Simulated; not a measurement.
WS2 (Tungstenite), computed twice by G0W0.

The database entry behind the starting cell differs from later determinations by our own check (an axis about 1.4 % long against later determinations), so it need not match the best structure at ambient conditions.

```
W S
1.0
     3.18000    0.00000    0.00000
    -1.59000    2.75396    0.00000
     0.00000    0.00000   12.50000
W S
2 4
Direct
  0.33333 0.66667 0.25000
  0.66667 0.33333 0.75000
  0.33333 0.66667 0.62500
  0.66667 0.33333 0.12500
  0.33333 0.66667 0.87500
  0.66667 0.33333 0.37500
```

The cell and positions come from the Crystallography Open Database and are kept as given unless a step says otherwise. Spin-orbit coupling is left out unless a run names it. PAW set soft_2, made with PBE.

The first (start PBE, 6×6×2 mesh, 867 empty bands, screening to 230 eV; 1 × NVIDIA H100 80GB HBM3 (shared by 3 runs) with 3 threads of AMD EPYC 7R13 (Zen 3), shared host) gave, on its mesh: starting gap 1.05 eV, G0W0 gap 1.47 eV, RPA ε∞ (mean) 11.09, 45 s.

The second gave: starting gap 1.05 eV, G0W0 gap 1.47 eV, RPA ε∞ (mean) 11.09, 84 s.

Q: What was changed in the input? Choose among start, files, mesh, bands and cutoff, frequency model or another key.

Changed: frequency model from contour deformation to plasmon pole. The starting gap stayed, which rules out the functional and points to the GW step. Other changes could give like numbers; this is the one that was made.

Limits: not at the basis limit; no spin-orbit coupling.

[Paths, hosts, dates, memory and timing lines, banners, echoed tables and standing remarks are left out of the program output.]

[Logs are printed without paths, hosts, clocks, repeated set-up lines and the standing remarks that a program may print on its own settings, such as how far it seeks lower states.]

[Runs of the session that timed out or met a known fault of the program may be left out.]

[Cells called generated may have been cut or substituted from an entry of the Crystallography Open Database or the Materials Project.]

[Hosts, paths, dates, database ids (printed as entryN), source tags and the programs' standing remarks are cut or masked in the printed files.]
